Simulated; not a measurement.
# Sb_Li (site 2) (+2) in a 88-atom cell of Li5SbO5 (C2/m), part 2 of 2

Wanted: the geometry of Sb_Li (site 2) at charge +2 in Li5SbO5 (C2/m), and the states that it brings. We take a cell of 88 host atoms with 1 Li taken out and 1 Sb put in.

Plane-wave PAW DFT, PBEsol; relaxation and single points of a defect supercell at fixed charge in a uniform background.

So far: Starting point; Relaxing the atoms, PBEsol.

### Step 3. Single point on the relaxed structure

Level of this step: plane-wave PAW DFT, PBEsol; single point of a charged defect supercell on the structure relaxed with PBEsol.

Defect states can disperse in a cell of this size, so the energy is taken again at a 2×2×2 shifted mesh, on the relaxed structure. This run also reports how far each state near the gap is spread.

The sampling is now a 2×2×2 shifted mesh.

Contents of qp2.point/input.yaml:

```yaml
crystal:
  checkpoint: "../qp2.relax.run"
  host: checkpoint
total_charge: 2
basis:
  ecutwfc: 420
  xc_grid: 2
hamiltonian:
  xc: pbesol
kpoints:
  mp_grid: { grid: [2, 2, 2], shift: [0.5, 0.5, 0.5] }
scf:
  occupations: { method: fermi_dirac, width: 0.01 }
  max_iter: 60
output:
  forces: true
  eigenvalues: true
  charged_corrections:
    epsilon: [3.28, 3.42, 3.24]
    static_epsilon: [[14.06, 0.0, 0.71], [0.0, 11.71, 0.0], [0.71, 0.0, 10.3]]
    defect_position: [0.5, 0.5, 0.75]
  eigenstates: { localisation: true }
  populations: true
  band_densities: [{ bands: [v1, v1] }, { bands: [c1, c1] }]
  write_density: true
  write_potential: true
  volumetric_format: npy
checkpoint:
  read: "../qp2.relax.run"
  write: "../qp2.point.run"
  compress: false
  write_wavefunctions: false
  write_every: 100000
```

The run is started by

```sh
$ dft run input.yaml --threads 4 --pin off --max-ram 7536MiB --backend cpu --events-out ev --progress --plain --runs-dir out
```

Numbers of over 12 decimals in the logs are rounded to 6 here.

Output:

```text
[...]
crystal.checkpoint: the structure is that of <dir>, a `relax` run, at its step 11: its result, under pbesol at a charge of 2 e; 88 atoms read, 0 with a starting moment; crystal.structure_sha256 for this input is
[...]
Crystal: 88 atoms, lattice volume = 855.080 Å³
Basis set: ecut = 420 eV, 16739 PW (Γ), exchange–correlation on 144×144×160 points (8 copies of the dense FFT grid, shifted against one another)
Bands: 333, of which v1, the nominal top of the filled ones, is band 245 counted from 1 (244 counted from 0)
Symmetry: 1 space group operations
[...]
k-points: 4 of 8 (time reversal used)
[...]
SCF iter   7: F=-88101.855143 eV  HF=-88101.855143 eV  |F-HF|=1.98e-9  |Δ(HF+E_count)|=   8.84e-8  Δρ=3.11e-6  dr2=8.02e-8  ethr=2.04e-11  ⟨swp⟩=18.5  Hψ=9956  notcnv=0
SCF 1 converged in 7 iterations: F = -88101.855143 eV  dr2 = 8.02e-8
[...]
SCF converged after 7 iterations
Free energy (F): -88101.855143 eV
[...]
Internal energy: -88101.855143 eV  (E = F + TS)
E sigma→0 (E₀):  -88101.855143 eV
Fermi energy:    6.959230 eV
[...]
--- Forces (eV/Å), atoms counted from 1 ---
  atom   1  Li     0.00451238     0.00506944     0.01138080
  atom   2  Li     0.00045882    -0.00863491     0.00024665
  [... 13 atoms left out ...]
  atom  16  Li    -0.01705544     0.00432249    -0.00919727
  [... 3 atoms left out ...]
  atom  20  O      0.01420801     0.01539671     0.04931696
  [... 1 atom left out ...]
  atom  22  O      0.04191957    -0.00438065    -0.00950781
  [... 13 atoms left out ...]
  atom  36  Li    -0.01631578     0.00621795     0.00597905
  [... 35 atoms left out ...]
  atom  72  Sb     0.01398513     0.00381289    -0.05342276
  [... 5 atoms left out ...]
  atom  78  Li     0.01705941     0.00288564     0.01024368
  atom  79  Sb     0.00100414     0.00793976     0.00147051
  [... 3 atoms left out ...]
  atom  83  Sb    -0.01108815     0.00416126     0.05045569
  atom  84  O     -0.04005910    -0.00539262     0.01128920
  [... 2 atoms left out ...]
  atom  87  O     -0.01691676     0.01515664    -0.05007687
  [... 1 atom left out ...]
  max |Σ_I F_I| component: 2.79e-5 eV/Å
--- Charged-cell corrections in eV (Makov–Payne, q = +2.000 e, ε = [3.280, 3.420, 3.240] of the electrons, [[14.060, 0.000, 0.710], [0.000, 11.710, 0.000], [0.710, 0.000, 10.300]] with the ions) ---
[...]
F Makov-Payne    = n/a  (the rows are of the electrons' constant alone; dft place-levels tells what screens the charge)
[...]
--- Band table (eV) ---
[...]
[... further k-points left out ...]
--- Löwdin populations: 88 sites ---
  site symbol       q [e]
     0     Li      2.2565
     1     Li      2.2406
  [... 13 atoms left out ...]
    15     Li      2.2600
  [... 3 atoms left out ...]
    19      O      6.8973
  [... 1 atom left out ...]
    21      O      6.9053
  [... 13 atoms left out ...]
    35     Li      2.2588
  [... 35 atoms left out ...]
    71     Sb     12.8633
  [... 5 atoms left out ...]
    77     Li      2.2599
    78     Sb     13.6343
  [... 3 atoms left out ...]
    82     Sb     12.8632
    83      O      6.9053
  [... 2 atoms left out ...]
    86      O      6.8974
  [... 1 atom left out ...]
  spilling = 0.009077 (of n_electrons = 490.000000)
--- Band densities, each state counted as filled ---
  window                                       electrons  max residual (eV)  cut levels
  bands: [v1, v1]                               2.000000             2.0e-9           0
  bands: [c1, c1]                               2.000000             3.4e-4           0
```

Elapsed: 3.6 min, on 4 threads of Arm Neoverse N1, shared host; peak memory 4.8 GiB.

The column dr2 measures how far the density is from self-consistency, as an energy; F and HF (Harris–Foulkes) agree once it is small.

Under PBEsol at a 2×2×2 shifted mesh the largest force component on this structure is 0.05 eV/Å.

From eigenstates.tsv, first k-point; energies on the run's zero. The participation number counts the atoms that a state is spread over, of 88; bands count from 0.

```
spin  band  energy (eV)  occupation  participation  largest share on  share
both   239        5.147        2.00           21.7               O19   0.07
both   240        5.224        2.00           35.1               O42   0.05
both   241        5.256        2.00           16.9               O85   0.08
both   242        5.283        2.00           22.0                O8   0.07
both   243        5.308        2.00           33.6               O65   0.05
both   244        5.313        2.00           29.7               O10   0.06
both   245        8.737        0.00           35.8              Sb72   0.07
both   246        9.104        0.00           32.0              Sb72   0.07
both   247        9.229        0.00           44.2              Sb28   0.05
both   248        9.552        0.00           32.7              Sb28   0.06
both   249        9.674        0.00            8.6              Sb79   0.28
```

Under PBEsol at the first k-point of a 2×2×2 shifted mesh, the highest filled state is spread over 30 of 88 atoms, and the lowest empty one, 3.42 eV above it, is spread over 36 of 88 atoms.

Löwdin populations of the atoms near the centre, and their excess over far atoms of the same element, which can also hold differences between inequivalent host sites (the log counts sites from 0):

```
atom  distance from the centre (Å)  electrons  excess
Sb79                          0.82     13.634   0.769
 O84                          1.87      6.905  -0.144
 O22                          1.87      6.905  -0.144
 O87                          1.97      6.897  -0.152
 O20                          1.97      6.897  -0.152
Li78                          2.84      2.260   0.007
Li16                          2.85      2.260   0.007
Sb83                          2.98     12.863  -0.002
```

Smooth density of the highest filled band in the ac plane at fractional y = 0.500, through the centre, with atoms of Li and Sb within 0.45 Å of it.

Ten steps, logarithmic in the rise over the least value, from '_' (0.00 × 1e-2 Å⁻³) to '@' (2.41 × 1e-2 Å⁻³), each cell a mean:
```
....--**##**++--..__________..____..________..........__..
____==##%%##==::____..::..____..::--==::..__..::====--..__
..==##%%##==::__..::====--......--++++--....--++##%%**==::
::++####++::____::==++==::..____::----....::==##@@@@%%++::
..--==--::..____..----..__________________::==**%%%%##==..
__....::::--::..________________..________..::==++==--::..
__::==++****==::__________________::==--::____......::::__
__--**%%@@##++--..______________--**##++::______::==++==--
__--**%%@@##++::....::......__..--**++--..____..==####**--
__..==++**==::....==**++--..__..::::..______..--**%%##==..
......::::..____::==++==::________________..--++##%%**::__
--....::--==--......::..____....__________..--==++++--..::
::..--**##**==::__________......__..::..____..::::......::
__..==##%%**==..______....______..::--::______::--==--::__
..==**##**==..______..--::..____..::::..__..::++##%%**==..
..==****++::________..--::..____......____..==**@@@@%%++::
..--==--::..______......__________________::==**%%%%##==..
__....::::::::..__________________________..::==++++--::..
__::==++**++==::____________________________........::::..
__--**%%@@%%++--..____....________......________::==++++--
__--**%%@@##++::....::--::..____..::..________..==##%%**--
__::==****++--..__..::--..______......______..==**%%##==..
__....::::..________......____..__________..--++##%%**::__
::....::------..__________..::..__________..--==++++--....
```
Columns run along a (10.5 Å), rows up along c (11.6 Å). Atoms in or near the plane, at fractional coordinates: Li at (0.00, 0.25), Sb at (0.00, 0.00), Li at (0.00, 0.75), Sb at (0.00, 0.50), Li at (0.50, 0.25), Sb at (0.50, 0.01), Sb at (0.50, 0.49).

Smooth density of the lowest empty band in the ac plane at fractional y = 0.500, through the centre, with atoms of Li and Sb within 0.45 Å of it.

Values in units of 1e-2 Å⁻³, 13 rows by 16 columns, each cell a mean:
```
 0.1  0.1  0.1  0.0  0.1  0.4  2.5  3.0  2.7  1.8  0.3  0.1  0.1  0.0  0.1  0.1
 0.0  0.1  0.1  0.1  0.1  0.3  1.9  0.5  0.3  1.7  0.4  0.2  0.1  0.1  0.2  0.0
 0.0  0.0  0.1  0.1  0.1  0.3  0.9  1.3  1.9  1.3  0.8  0.4  0.1  0.1  0.1  0.0
 0.0  0.0  0.0  0.1  0.2  0.5  1.2  2.9  2.5  0.9  0.4  0.4  0.2  0.1  0.0  0.0
 0.0  0.1  0.1  0.0  0.2  0.3  1.9  0.6  0.2  2.4  0.8  0.2  0.1  0.1  0.1  0.0
 0.2  0.1  0.0  0.0  0.1  0.5  3.3  2.2  3.0  2.3  0.6  0.2  0.0  0.1  0.3  0.1
 0.0  0.2  0.0  0.0  0.1  0.3  2.6  0.9 -0.9  2.3  0.4  0.0  0.0  0.0  0.1  0.1
 0.1  0.2  0.1  0.0  0.0  0.3  1.0  1.5  1.2  1.6  0.8  0.2  0.1  0.0  0.1  0.1
 0.0  0.0  0.0  0.1  0.1  0.6  1.3  0.1  0.0  0.1  0.4  0.3  0.1  0.1  0.1  0.0
 0.0  0.0  0.0  0.1  0.3  0.3  0.1  0.1  0.1  0.1  0.3  0.3  0.1  0.0  0.0  0.0
 0.0  0.0  0.1  0.0  0.2  0.3  0.2  0.0  0.0  0.2  0.3  0.1  0.1  0.1  0.0  0.0
 0.1  0.1  0.1  0.0  0.2  0.3  1.4  0.5  1.0  0.6  0.4  0.0  0.0  0.1  0.2  0.1
 0.0  0.2  0.0  0.0  0.0  0.2  1.2  0.7 -0.4  3.3  0.8  0.1  0.0  0.0  0.1  0.1
```
Columns run along a (10.5 Å), rows up along c (11.6 Å). Atoms in or near the plane, at fractional coordinates: Li at (0.00, 0.25), Sb at (0.00, 0.00), Li at (0.00, 0.75), Sb at (0.00, 0.50), Li at (0.50, 0.25), Sb at (0.50, 0.01), Sb at (0.50, 0.49).

Valence density in the ac plane at fractional y = 0.500, through the centre, with atoms of Li and Sb within 0.45 Å of it. It is the smooth field of the valence electrons, not physical close to the nuclei.

Ten steps, logarithmic in the rise over the least value, from '0' (0 e/Å³) to '9' (17 e/Å³), each cell a mean:
```
86333210000247874222100001368
43455310001233433443200012334
12455310012332123553100134332
12332100124542123432001244421
32100000123422233310001233211
75100000011111344211000111016
63112110000012333333200000025
11244310001222223555310001111
12344310024543123554200124431
23332100135653223331000246542
65321000134433554210001245435
98421100011237996211000122358
86333210000248985332100001368
43455310001235543454210012334
12455310124432223554200123332
11232100245531112321000244421
32100000234321231100000233211
75100000111104772000000111026
63112110000004651122100000026
11234310000111111343210001111
12344210013432112443200124431
22332100134543233332000246542
66421000134435775310000244435
98421000012248996210000122358
```
Columns run along a (10.5 Å), rows up along c (11.6 Å). Atoms in or near the plane, at fractional coordinates: Li at (0.00, 0.25), Sb at (0.00, 0.00), Li at (0.00, 0.75), Sb at (0.00, 0.50), Li at (0.50, 0.25), Sb at (0.50, 0.01), Sb at (0.50, 0.49).

From the caveats of place-levels on the PBEsol run of this state at a 2×2×2 shifted mesh, each cut to its opening words:

- charge +2: it parts from the run at its places by a charge that spreads by about 4.6 Å along one vector (1.9 Å or more is wide), by its potential at epsilon [3.28, 3.42, [...]
- charge +2: the far atoms show a dipole or second moment of the defect's charge, for which the correction takes or leaves out 0.179 eV: further moments aren't read, and [...]
- charge +2: its displacements don't fall off away from the defect: farther atoms stand 0.062 Å off the host's places

### Step 4. Summary of results

| Property | Result |
| --- | --- |
| charge | +2 |
| total moment | none, the run has no spin polarisation |
| energy gained in the first finished relaxation of this state as set up | 5.19 eV, from the randomly displaced start |
| largest displacement from the ideal sites | 0.82 Å |
| neighbours of Sb79 | O 2.07, O 2.07, O 2.11, O 2.11, Li 2.75, Li 2.75 Å |
| move of Sb79 off its site | 0.82 Å |
| highest filled state at the first k-point | spread over 30 of 88 atoms |
| lowest empty state at the first k-point | 3.42 eV above it, spread over 36 of 88 atoms |

**Reading.** At charge +2 the cell relaxes by 5.19 eV from its start (a figure that depends in part on that start) in its first finished relaxation; after the last one (PBEsol) atoms stand up to 0.82 Å from the ideal sites; at the first k-point the highest filled state is spread over 30 of 88 atoms and the lowest empty one lies 3.42 eV above it. place-levels (PBEsol) holds charge +2 at 0 μB, and puts (+3/+2) at -0.01 eV (with band filling) (no change of the lowest state) and (+2/+1) at 2.47 eV (no change of the lowest state) above the valence top, with a gap of 3.13 eV. The energy fell by 5.193 eV from the randomly displaced start; against the sites as typed, Sb79 ends farthest off, by 0.82 Å, once the mean shift is taken out. Sb79 ends 0.82 Å from where it was put, so the defect's name tells the start alone. Against a neutral run at the same places, place-levels reads the difference in charge as wide (4.60 Å where it is widest against the cell, wide from 1.90 Å); the carrier so read can be that of either run. What this leaves open: the images are only 8.1 Å apart; PBEsol makes the gap too small and tends to spread out bound carriers; spin–orbit coupling, which can matter with heavy atoms, is left out.

[Logs are printed without paths, hosts, clocks, repeated set-up lines and the standing remarks that a program may print on its own settings, such as how far it seeks lower states.]

[Hosts, paths, dates, database ids (printed as entryN), source tags and the programs' standing remarks are cut or masked in the printed files.]

[A defect's name tells the site on which it was built; relaxed atoms can leave that site.]

[For some hosts the program warned that the k-mesh of the response run may be too coarse for force constants and the static dielectric constant; such warnings are not shown here.]
